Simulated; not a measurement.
## EuZn2As2: parallel and opposed starts: cost of one run

PBE with U = 6 eV on Eu f; plane-wave spin-polarised DFT, collinear, PAW, self-consistent single point; PAW set soft_1. The cell holds 10 atoms.

This order needs a doubled cell of 10 atoms.

The input, input.yaml:

```yaml
crystal:
  lattice:
    - [4.2070070711, 0.0, 0.0]
    - [-4.207007071, 7.2867499948, 0.0]
    - [0.0, 0.0, 7.0875974526]
  atoms:
    - { symbol: Eu, position: [0.0, 0.0, 0.0], spin: 7.0 }
    - { symbol: Eu, position: [0.0, 0.5, 0.0], spin: -7.0 }
    - { symbol: Zn, position: [0.66666667, 0.166666665, 0.36750673] }
    - { symbol: Zn, position: [0.66666667, 0.666666665, 0.36750673] }
    - { symbol: Zn, position: [0.33333333, 0.333333335, 0.63249327] }
    - { symbol: Zn, position: [0.33333333, 0.833333335, 0.63249327] }
    - { symbol: As, position: [0.66666667, 0.166666665, 0.73305313] }
    - { symbol: As, position: [0.66666667, 0.666666665, 0.73305313] }
    - { symbol: As, position: [0.33333333, 0.333333335, 0.26694687] }
    - { symbol: As, position: [0.33333333, 0.833333335, 0.26694687] }
magnetization:
  spin_polarized: true
kpoints:
  mp_grid: { grid: [8, 4, 8] }
hamiltonian:
  xc: pbe
  hubbard:
    sites: [{ species: Eu, l: f, u_eff: 6.0 }]
    projectors: ortho-atomic
  pseudopotentials: { kind: paw, paw: { folder: soft_1 } }
scf:
  occupations: { method: fermi_dirac, width: 0.05 }
  lower_state_search: "off"
checkpoint:
  write: ground.run
  compress: false
  write_wavefunctions: false
  write_every: 100000
```

Started as:

```console
$ dft run input.yaml --threads 4 --pin off --max-ram 8192MiB --backend cpu --events-out ev --progress --plain --runs-dir out
```

The cutoff in use is 420 eV. For reference, a run of the same kind (5 atoms, 65 k-points, 47 bands, 2,081 plane waves and two spins; 14 SCF cycles) took 31 s and 0.86 GiB on the same hardware.

Q: Estimate wall time and peak memory on 4 threads of Arm Neoverse N1, shared host.

A cutoff of 420 eV is a sphere of radius 10.5 Å⁻¹, so a cell of 217 Å³ holds about V·G³/6π² = 4,246 plane waves. Symmetry cuts the 8×4×8 mesh from 256 to 86 points. The run has 86 k-points, 94 bands, 4,205 plane waves and two spins. Taking the work of a cycle as k-points × spins × bands × plane waves, that is 5.3 times the reference, or 2.8 min at the reference's 14 cycles. The run needed as many. One copy of the wavefunctions takes 1 GiB at 16 bytes a coefficient, against 0.19 GiB in the reference; grids, projectors and work arrays come on top. Measured: about 77 s, with a peak of 2.7 GiB. The run was quicker than this simple count says.

[Logs and program files are shortened in this print: banners, set-up blocks, solver, clock and traceback lines can be left out without a mark of their own.]

[Logs are printed without paths, hosts, clocks, repeated set-up lines and the standing remarks that a program may print on its own settings, such as how far it seeks lower states.]

[Hosts, paths, dates, database ids (printed as entryN), source tags and the programs' standing remarks are cut or masked in the printed files.]

[Where a cell is said to come from a database of computed structures, the database is the Materials Project.]
